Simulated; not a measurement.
```
Polarisability and absorbance of two-dimensional EuH2O2 (model structure)
1.0
     3.91795   -0.02566    0.00000
     1.98178    3.37987    0.00000
     0.00000    0.00000   19.32000
Eu O H
1 2 2
Direct
  0.29508 0.36634 0.50000
  0.96177 0.03302 0.56168
  0.62840 0.69965 0.43832
  0.96176 0.03304 0.61179
  0.62839 0.69967 0.38821
# method: DFT, PBE+U, plane-wave PAW, default files, scalar-relativistic, independent-particle optical response without local fields (and 2 further levels or steps)
# program: unnamed code
# settings of one run: response mesh 12×12×1, line width 0.1 eV, cutoff 420 eV, Gaussian occupations, smearing width 0.02 eV, geometry relaxed, collinear spin, starting moments 7 0 0 0 0 μB
# cost: 3 runs, 2.5 min in all on 4 threads of Intel Xeon 6975P-C (Granite Rapids), shared host (the runs of this entry)
# notes: The run is spin-polarised, with a total moment of 7.00 μB a cell (absolute 7.10). Values taken over the cell’s volume include its vacuum. The program’s warnings: near symmetry operation missed by atoms, optics gap not shown off mesh and stability check not made. Excitons and phonon-assisted transitions are missing, and so are local fields. Spin-orbit coupling is left out although heavy atoms are present. The magnetic state comes from one start and need not be the lowest.
# gap on the path: 1.23 eV
# static polarisability along x: 0.901 Å
# onset (0.5 % absorbance, or the direct gap if higher): 3.56 eV
# strongest absorbance peak: 11.2 eV
# peak absorbance: 9.14 %
```

[Logs are printed without paths, hosts, clocks, repeated set-up lines and the standing remarks that a program may print on its own settings, such as how far it seeks lower states.]

[Hosts, paths, dates, database ids (printed as entryN), source tags and the programs' standing remarks are cut or masked in the printed files.]
